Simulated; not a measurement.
**ZnCu2SiS4: unfolded bands**

How much of the parent's band structure survives the superstructure in ZnCu2SiS4?

Method: DFT, LDA, plane-wave PAW, default files, scalar-relativistic.

**1. Set-up**

It takes space group Pmn2_1 (No. 31, orthorhombic). Conventional cell: a = 7.437 Å, b = 6.400 Å, c = 6.139 Å, α = 90.00°, β = 90.00°, γ = 90.00°. Nearest to Zn lie 4 S at 2.32 to 2.37 Å. Nearest to Cu lie 4 S at 2.32 to 2.34 Å. Nearest to S lie 1 Si at 2.14 Å and 2 Cu at 2.33 to 2.34 Å and 1 Zn at 2.37 Å. Nearest to S lie 1 Si at 2.14 Å and 2 Cu at 2.32 Å and 1 Zn at 2.32 Å. Nearest to S lie 1 Si at 2.13 Å and 1 Zn at 2.32 Å and 2 Cu at 2.33 Å. Nearest to Si lie 4 S at 2.13 to 2.14 Å. Farther neighbours and most contacts between anions are not listed.

**2. Unfolding onto the small cell**

The supercell folds the bands of 4 small cells together. Projecting each state on the small cell's wave vectors undoes that and gives the initial-state part of what angle-resolved photoemission maps, without matrix elements.

The input, input.yaml:

```yaml
crystal:
  lattice:
    - [7.4374, 0.0, 0.0]
    - [0.0, 6.4001, 0.0]
    - [0.0, 0.0, 6.1394]
  atoms:
    - { symbol: Zn, position: [0.5, 0.65253, 0.34124] }
    - { symbol: Zn, position: [0.0, 0.34747, 0.84124] }
    - { symbol: Cu, position: [0.74741, 0.82574, 0.83723] }
    - { symbol: Cu, position: [0.75259, 0.17426, 0.33723] }
    - { symbol: Cu, position: [0.25259, 0.82574, 0.83723] }
    - { symbol: Cu, position: [0.24741, 0.17426, 0.33723] }
    - { symbol: S, position: [0.76269, 0.8276, 0.4589] }
    - { symbol: S, position: [0.73731, 0.1724, 0.9589] }
    - { symbol: S, position: [0.23731, 0.8276, 0.4589] }
    - { symbol: S, position: [0.26269, 0.1724, 0.9589] }
    - { symbol: S, position: [0.5, 0.3216, 0.4961] }
    - { symbol: S, position: [0.0, 0.6784, 0.9961] }
    - { symbol: S, position: [0.5, 0.6389, 0.9632] }
    - { symbol: S, position: [0.0, 0.3611, 0.4632] }
    - { symbol: Si, position: [0.5, 0.3257, 0.8451] }
    - { symbol: Si, position: [0.0, 0.6743, 0.3451] }
kpoints:
  mp_grid: { grid: [4, 4, 4] }
  band_path:
    path:
      - [0.0, 0.0, 0.0]
      - [0.5, 0.0, 0.0]
      - [0.5, 0.5, 0.0]
      - [0.0, 0.5, 0.0]
      - [0.0, 0.0, 0.0]
      - [0.0, 0.0, 0.5]
      - [0.5, 0.0, 0.5]
      - [0.5, 0.5, 0.5]
      - [0.0, 0.5, 0.5]
      - [0.0, 0.0, 0.5]
    npoints: 5
scf:
  occupations: { method: fermi_dirac, width: 0.02 }
  n_extra_bands: 16
hamiltonian:
  xc: lda
  pseudopotentials: { kind: paw }
output:
  forces: true
  stress: true
  dos:
    projected: true
    de: 0.05
    e_range: [-30, 12]
    nscf_kmesh: { grid: [6, 6, 6] }
  fatbands: true
  eigenstates:
    kpoints:
      - [0.0, 0.0, 0.0]
      - [0.083532, 0.041501, 0.0]
      - [0.167064, 0.083002, 0.0]
      - [0.250596, 0.124503, 0.0]
      - [0.334128, 0.166004, 0.0]
      - [0.41766, 0.207505, 0.0]
      # [... 48 more points ...]
      - [-0.276056, -0.08697967, 0.5]
      - [-0.331744, -0.003978, 0.5]
    e_range: [-9.0, 7.0]
    unfold: { supercell_matrix: [[2, 0, 0], [1, 2, 0], [0, 0, 1]] }
```

Started as:

```console
> dft run input.yaml --threads 4 --pin off --max-ram 10240MiB --backend cpu --events-out ev --progress --plain --runs-dir out
```

Numbers of over 12 decimals in the logs are rounded to 6 here.

Output:

```text
scf.n_extra_bands = 16 over 78 filled bands (N_el = 156.0): the run solves 94 bands
Engine: dft, x86_64-unknown-linux-gnu
Pseudopotentials: kind: paw
Pseudopotential: Zn, paw, valence charge 12, recommended cutoff 420 eV (normal), Zn.paw
Pseudopotential: Cu, paw, valence charge 19, recommended cutoff 420 eV (normal), Cu.paw
Pseudopotential: S, paw, valence charge 6, recommended cutoff 420 eV (normal), S.paw
Pseudopotential: Si, paw, valence charge 4, recommended cutoff 420 eV (normal), Si.paw
Functional definition: SPW92
  exchange = slater_x
  correlation = pw_c
Crystal: 16 atoms, lattice volume = 292.236 Å³
Basis set: ecut = 420 eV, 5697 PW (Γ)
Bands: 94, of which v1, the nominal top of the filled ones, is band 78 counted from 1 (77 counted from 0)
Symmetry: 4 space group operations
Space group: Pmn21 (ITA 31), of the structure as read, at distance tolerance 6.6e-5 Å
k-points: 27 of 64 (time reversal used)
Non-local potential: Zn, projectors of the file, l = 0: 2, l = 1: 2, l = 2: 3, l = 3: 1
Non-local potential: Cu, projectors of the file, l = 0: 3, l = 1: 2, l = 2: 3, l = 3: 1
Non-local potential: S, projectors of the file, l = 0: 2, l = 1: 2, l = 2: 2
Non-local potential: Si, projectors of the file, l = 0: 2, l = 1: 2, l = 2: 2
PAW form: soft (Blöchl's): semilocal exchange-correlation on the pseudo side does not see the compensation charge
PAW frozen core: Zn, regenerated for the run's functional, and the local potential with it (the file was generated under x = pbe(κ = 0.804, μ = 0.219515), c = pbe(β = 0.066725))
PAW frozen core: Cu, regenerated for the run's functional, and the local potential with it (the file was generated under x = pbe(κ = 0.804, μ = 0.219515), c = pbe(β = 0.066725))
PAW frozen core: S, regenerated for the run's functional, and the local potential with it (the file was generated under x = pbe(κ = 0.804, μ = 0.219515), c = pbe(β = 0.066725))
PAW frozen core: Si, regenerated for the run's functional, and the local potential with it (the file was generated under x = pbe(κ = 0.804, μ = 0.219515), c = pbe(β = 0.066725))
PAW one-centre angular grid: Zn, 590 points (default); XC on 64 Gauss nodes
PAW one-centre angular grid: Cu, 590 points (default); XC on 64 Gauss nodes
PAW one-centre angular grid: S, 110 points (default); XC on 64 Gauss nodes
PAW one-centre angular grid: Si, 110 points (default); XC on 64 Gauss nodes
Initial density: superposition of atomic densities (neutral atoms: chi_scale 0, normalization atom), corrected by the library's trained network
Initial wavefunctions: pseudopotential atomic-orbital guess
Functional: x = slater, c = lda
SCF iter   1: F=—  HF=-40898.042512 eV  |F-HF|=—  |Δ(HF+E_count)|=         —  Δρ=1.09e-2  dr2=1.92e-1  ethr=1.77e-3  ⟨swp⟩=6.7  Hψ=10707  notcnv=0  defer=27
preconditioner: auto → Resta (q_TF=auto, 2.457 Å⁻¹)  ε∞=8.3  [insulator: Δε(μ)=1.070 eV  Ē_g=8.980 eV  σ=0.020 eV  W_gap=1.00  n_scr=80 (ndim 8)  ℏωp=24.2 eV  f_vac=0.028  D(μ)=0.00/eV (n_scr^D=0)  ε∞_Penn≈8.3]
SCF iter   2: F=—  HF=-40898.030953 eV  |F-HF|=—  |Δ(HF+E_count)|=   1.16e-2  Δρ=7.88e-3  dr2=1.45e-1  ethr=1.23e-4  ⟨swp⟩=2.0  Hψ=5227  notcnv=0  defer=254
SCF iter   3: F=—  HF=-40897.998201 eV  |F-HF|=—  |Δ(HF+E_count)|=   3.28e-2  Δρ=3.51e-3  dr2=2.38e-2  ethr=9.27e-5  ⟨swp⟩=2.0  Hψ=3302  notcnv=0  defer=254
SCF iter   4: F=—  HF=-40897.991665 eV  |F-HF|=—  |Δ(HF+E_count)|=   6.54e-3  Δρ=8.12e-4  dr2=1.42e-3  ethr=1.52e-5  ⟨swp⟩=2.4  Hψ=4126  notcnv=0  defer=254
SCF iter   5: F=—  HF=-40897.991257 eV  |F-HF|=—  |Δ(HF+E_count)|=   4.08e-4  Δρ=2.60e-4  dr2=2.18e-4  ethr=9.10e-7  ⟨swp⟩=2.0  Hψ=3302  notcnv=0  defer=254
SCF iter   6: F=—  HF=-40897.991243 eV  |F-HF|=—  |Δ(HF+E_count)|=   1.46e-5  Δρ=1.15e-4  dr2=3.68e-5  ethr=1.39e-7  ⟨swp⟩=2.0  Hψ=3275  notcnv=0  defer=254
SCF iter   7: F=—  HF=-40897.991028 eV  |F-HF|=—  |Δ(HF+E_count)|=   2.14e-4  Δρ=4.24e-5  dr2=5.30e-6  ethr=2.36e-8  ⟨swp⟩=2.0  Hψ=2554  notcnv=0  defer=254
SCF iter   8: F=—  HF=-40897.991029 eV  |F-HF|=—  |Δ(HF+E_count)|=   1.25e-6  Δρ=1.53e-5  dr2=6.19e-7  ethr=3.40e-9  ⟨swp⟩=2.9  Hψ=4047  notcnv=0  defer=254
SCF iter   9: F=-40897.991029 eV  HF=-40897.991029 eV  |F-HF|=5.98e-8  |Δ(HF+E_count)|=   3.22e-8  Δρ=3.66e-6  dr2=4.22e-8  ethr=6.41e-11  ⟨swp⟩=9.6  Hψ=11722  notcnv=0
SCF 1 converged in 9 iterations: F = -40897.991029 eV  dr2 = 4.22e-8
  greatest PAW one-centre occupation: 1.000 electrons in one spin orbital (limit 2), on the Cu atom at site 4 (counted from 0), in its partial waves of l = 0
NSCF: frozen V_eff on 46 k-points
NSCF: frozen V_eff on 64 k-points
[...]
SCF converged after 9 iterations
Free energy (F): -40897.991029 eV
Harris-Foulkes:  -40897.991029 eV  (|F-HF|=5.98e-8)
Internal energy: -40897.991029 eV  (E = F + TS)
E sigma→0 (E₀):  -40897.991029 eV
Fermi energy:    8.138425 eV
--- Per-component energies (eV) ---
  E_band       = -1993.204131
  E_kinetic    = 2413.188916
  E_local      = -28586.266562  (includes V_loc(G=0)·N_el)
  E_nonlocal   = 3130.584112
  E_hartree    = 12560.358603
  E_xc         = -1504.688331
  E_vxc        = -1362.607576  (∫ρ·V_xc dr)
  E_paw        = -15438.140772  (= ΣΔE_a)
  E_vpaw       = -2708.851778  (= ΣTr[D̂ρ^β])
  E_aug_tail   = 0.000119  (compensation charges beyond the density's cutoff)
  E_ewald      = -13479.334278
  E_core_change = 6.307165  (= ΣΔE_core)
  E_smearing   = -0.000000  (= −TS)
  E_closure    = -0.000000  (closes the sum)
  Σ components = -40897.991029   (vs F -40897.991029, Δ=0.00e0)
--- Forces (eV/Å), atoms counted from 1 ---
  atom   1  Zn     0.00000000    -0.15811493     0.03626141
  atom   2  Zn     0.00000000     0.15811493     0.03626141
  atom   3  Cu     0.01360005    -0.00491794    -0.01245867
  atom   4  Cu    -0.01360005     0.00491794    -0.01245867
  atom   5  Cu    -0.01360005    -0.00491794    -0.01245867
  atom   6  Cu     0.01360005     0.00491794    -0.01245867
  atom   7  S     -0.24275076     0.64245358     0.43105516
  atom   8  S      0.24275076    -0.64245358     0.43105516
  atom   9  S      0.24275076     0.64245358     0.43105516
  atom  10  S     -0.24275076    -0.64245358     0.43105516
  atom  11  S      0.00000000    -0.26795896    -0.53306265
  atom  12  S      0.00000000     0.26795896    -0.53306265
  atom  13  S     -0.00000000     0.74558804    -0.20153089
  atom  14  S      0.00000000    -0.74558804    -0.20153089
  atom  15  Si     0.00000000     0.25085197    -0.13886591
  atom  16  Si    -0.00000000    -0.25085197    -0.13886591
  max |Σ_I F_I| component: 1.01e-5 eV/Å
--- Stress (GPa, compression-positive) ---
       -5.752821       0.000000       0.000000
        0.000000      -4.348993       0.000000
        0.000000       0.000000      -5.292465
  P = ⅓ Tr σ = -5.1314 GPa (-51.314 kbar)
--- Band table (eV; the first three rows and the last of 27) ---
  k-point 0: bands = [... 74 lower, 7.2974, 7.2978, 7.4367, 7.5590, 8.7171, 9.2850, 9.9328, 10.5099, ... 12 higher]
  k-point 1: bands = [... 74 lower, 6.9150, 7.1505, 7.3584, 7.4407, 9.1284, 9.1863, 10.0487, 10.4351, ... 12 higher]
  k-point 2: bands = [... 74 lower, 7.0880, 7.0880, 7.2672, 7.2672, 9.1269, 9.1269, 10.2237, 10.2237, ... 12 higher]
  k-point 26: bands = [... 74 lower, 6.6374, 6.6374, 6.8051, 6.8051, 10.2830, 10.2830, 10.4320, 10.4320, ... 12 higher]
```

Elapsed: 92 s, on 4 threads of Intel Xeon Platinum 8375C at 2.90GHz (Ice Lake), shared host; peak memory 1.8 GiB.

This step gave:

```
free energy                                    : -40897.9910 eV
Fermi energy                                   : 8.138 eV
symmetry operations                            : 4
pressure                                       : -5.131 GPa
gap on the k-mesh                              : 1.158 eV
zero of energy                                 : valence-band maximum
share of occupied states in no projected shell : 0.0126 of the occupied states in the window
gap on the path                                : 1.158 eV
least direct gap on the path                   : 1.158 eV
valence top on path                            : 0 eV
```

A(k,E), total over k along the path and E. Zero: valence-band maximum.

Values in eV⁻¹, 12 rows by 16 columns, each cell a mean:
```
1.11 1.03 1.00 1.07 0.94 0.79 1.42 1.07 1.00 1.19 1.26 1.42 1.18 1.00 0.96 0.83
0.84 1.22 1.23 1.25 1.07 0.80 1.09 1.21 0.90 0.81 1.03 1.07 1.25 1.01 1.06 1.02
0.84 0.74 0.68 0.71 0.45 0.46 0.30 0.64 0.87 0.73 0.58 0.68 0.62 1.09 1.01 0.57
0.66 0.17 0.14 0.15 0.12 0.11 0.12 0.16 0.54 0.78 0.57 0.26 0.14 0.18 0.19 0.13
1.60 0.95 0.54 0.53 0.38 0.42 0.56 0.87 1.45 1.57 1.34 0.98 0.46 0.40 0.41 0.37
1.65 2.12 2.26 2.13 2.15 2.11 2.11 2.07 1.76 1.69 1.82 2.12 2.51 2.46 2.41 2.41
1.57 1.63 1.78 1.86 1.81 1.69 1.62 1.60 1.56 1.58 1.53 1.54 1.63 1.73 1.75 1.72
2.53 2.04 1.75 1.68 1.43 1.27 1.74 2.07 2.50 2.54 2.33 2.21 1.98 1.89 1.82 1.51
0.84 1.27 1.24 1.34 1.72 1.85 1.35 1.28 0.90 0.82 1.06 1.15 1.31 1.31 1.38 1.46
0.50 0.85 1.35 1.28 1.31 1.51 1.65 1.04 0.55 0.50 0.87 1.06 1.15 0.98 0.93 1.30
0.93 0.92 0.91 0.97 1.05 1.07 0.88 0.87 0.91 0.96 0.83 0.79 0.92 1.03 1.03 1.06
1.78 1.70 1.68 1.65 1.62 1.63 1.67 1.73 1.78 1.74 1.60 1.58 1.56 1.68 1.74 1.68
```
Columns: k along the path (Å⁻¹) from 0 to 4.73 (not evenly spaced); rows upwards: E (eV) from -8.12 to 4.88.

Electronic bands along the path, in eV, zero at the valence-band maximum; v1 is the highest filled band, c1 the lowest empty one:

```
          point     v4     v3     v2     v1    c1    c2    c3    c4
              Γ  -0.26  -0.26  -0.12   0.00  1.16  1.73  2.37  2.95
0.40 of the way  -0.34  -0.32  -0.26  -0.25  1.66  2.21  2.55  3.04
              X  -0.55  -0.55  -0.52  -0.52  2.78  2.78  2.84  2.84
0.60 of the way  -0.66  -0.66  -0.43  -0.43  2.79  2.79  2.89  2.89
              S  -0.77  -0.77  -0.58  -0.58  2.94  2.94  3.01  3.01
0.60 of the way  -0.57  -0.49  -0.46  -0.27  2.35  2.46  2.47  2.74
              Y  -0.52  -0.41  -0.40  -0.13  1.91  1.99  2.31  2.71
0.60 of the way  -0.60  -0.33  -0.21  -0.06  1.50  1.91  2.60  2.81
              Γ  -0.26  -0.26  -0.12   0.00  1.16  1.73  2.37  2.95
0.40 of the way  -0.66  -0.37  -0.18  -0.08  1.50  1.66  2.60  2.72
              Z  -0.47  -0.47  -0.29  -0.29  1.57  1.57  2.67  2.67
0.60 of the way  -0.72  -0.72  -0.48  -0.48  2.38  2.38  2.87  2.87
              U  -0.71  -0.71  -0.69  -0.69  2.71  2.71  3.05  3.05
0.40 of the way  -0.74  -0.74  -0.64  -0.64  2.67  2.67  2.97  2.97
              R  -0.92  -0.92  -0.75  -0.75  2.72  2.72  2.87  2.87
0.40 of the way  -0.79  -0.79  -0.73  -0.73  2.44  2.44  2.67  2.67
              T  -0.74  -0.74  -0.50  -0.50  1.84  1.84  2.15  2.15
0.40 of the way  -0.78  -0.78  -0.43  -0.43  1.77  1.77  2.32  2.32
              Z  -0.47  -0.47  -0.29  -0.29  1.57  1.57  2.67  2.67
```

Of the projections kept (Zn s, Zn d, Cu s, Cu d, S s, S p, Si s, Si p, not projected), the largest for each band there; the rest of the weight can lie on other orbitals:

```
point         v4         v3         v2         v1                  c1                  c2                  c3                  c4
    Γ  Cu d 0.49   S p 0.48   S p 0.50   S p 0.50            S s 0.30           Zn s 0.20           Si p 0.28  not projected 0.59
    X  Cu d 0.55  Cu d 0.55  Cu d 0.54  Cu d 0.54  not projected 0.28  not projected 0.28  not projected 0.31  not projected 0.31
    S  Cu d 0.63  Cu d 0.63  Cu d 0.55  Cu d 0.55            S p 0.25            S p 0.25  not projected 0.31  not projected 0.31
    Y  Cu d 0.54  Cu d 0.55  Cu d 0.51   S p 0.49            S p 0.24           Si p 0.26  not projected 0.28            S p 0.33
    Γ  Cu d 0.49   S p 0.48   S p 0.50   S p 0.50            S s 0.30           Zn s 0.20           Si p 0.28  not projected 0.59
    Z  Cu d 0.48  Cu d 0.48  Cu d 0.49  Cu d 0.49           Zn s 0.19           Zn s 0.19            S p 0.23            S p 0.23
```

Peaks of A(k,E) at the labelled points: for each region the eleven nearest the zero at most, each over 6 % of that point's highest, and the highest may be left out; weight and spread sum the levels within three half widths or 0.3 eV, so near peaks share levels. Peaks of the spectral function, the first 40 of 63 rows:

```
point  weight on  E (eV)  A (1/eV)  weight near the peak  rms spread of levels (eV)
    Γ      total    -4.7     0.613                 0.328                      0.168
    Γ      total   -3.22     4.058                 3.577                      0.231
    Γ      total    -1.8     2.724                 2.531                      0.233
    Γ      total   -0.78     1.583                 2.179                      0.398
    Γ      total   -0.22     2.998                 2.697                      0.266
    Γ      total    1.16     1.357                 1.294                      0.284
    Γ      total    1.72     1.244                 1.294                      0.284
    Γ      total    2.36     0.749                 0.446                      0.265
    Γ      total    3.34     1.095                 0.863                      0.246
    Γ      total    4.58     1.706                 2.028                      0.252
    Γ      total     4.9     1.998                 1.947                      0.223
    M      total   -5.32      1.57                 1.397                      0.263
    M      total   -4.52     1.769                 1.067                      0.127
    M      total   -3.64     2.064                 2.413                      0.304
    M      total   -1.64      3.76                 4.437                      0.292
    M      total   -0.42     1.147                 0.661                       0.18
    M      total    2.34     0.971                 1.339                      0.295
    M      total     2.8     1.439                 1.332                      0.279
    M      total    3.56     1.625                 1.504                       0.28
    M      total     4.1     1.368                 2.179                      0.404
    M      total     4.4     1.382                 1.378                      0.234
    K      total   -5.22     1.711                  1.52                      0.244
    K      total    -4.9     1.618                 1.817                      0.316
    K      total   -4.18     2.445                 2.388                      0.263
    K      total   -1.74     3.707                 3.802                      0.267
    K      total    -1.2     2.485                 3.521                      0.349
    K      total   -0.82     1.759                 1.933                       0.26
    K      total    2.64     1.262                 1.049                      0.255
    K      total     3.1     0.737                  1.34                      0.407
    K      total    3.62     0.875                 0.877                      0.306
    K      total     4.4     0.661                 0.752                      0.381
    A      total    -5.3     1.992                 1.193                      0.081
    A      total   -4.62     0.955                 0.867                      0.242
    A      total   -4.12     1.383                 1.205                      0.328
    A      total   -3.26     3.307                 3.109                      0.233
    A      total   -1.72     3.167                 2.896                      0.261
    A      total   -1.22     2.034                  2.56                      0.261
    A      total   -0.38     3.056                 2.181                      0.105
    A      total    1.56     1.398                 0.801                          0
    A      total    3.12     1.605                 1.295                      0.272
```

Edge weights, by row:

```
state (among the solved points)  E (eV)   k1    k2  k3  weight
                    valence top       0    0     0   0   0.564
                    valence top       0    0   0.5   0   0.322
                    valence top       0  0.5  0.75   0   0.057
                    valence top       0  0.5  0.25   0   0.057
              conduction bottom   1.158    0     0   0   0.684
              conduction bottom   1.158    0   0.5   0   0.246
              conduction bottom   1.158  0.5  0.25   0   0.035
              conduction bottom   1.158  0.5  0.75   0   0.035
```

[end of part 1 of 3]

[Logs are printed without paths, hosts, clocks, repeated set-up lines and the standing remarks that a program may print on its own settings, such as how far it seeks lower states.]

[Hosts, paths, dates, database ids (printed as entryN), source tags and the programs' standing remarks are cut or masked in the printed files.]

[Maps of the electrostatic potential energy from the program leave out the sawtooth potential of an applied field or a dipole correction, so their vacuum need not be flat; work functions include it.]
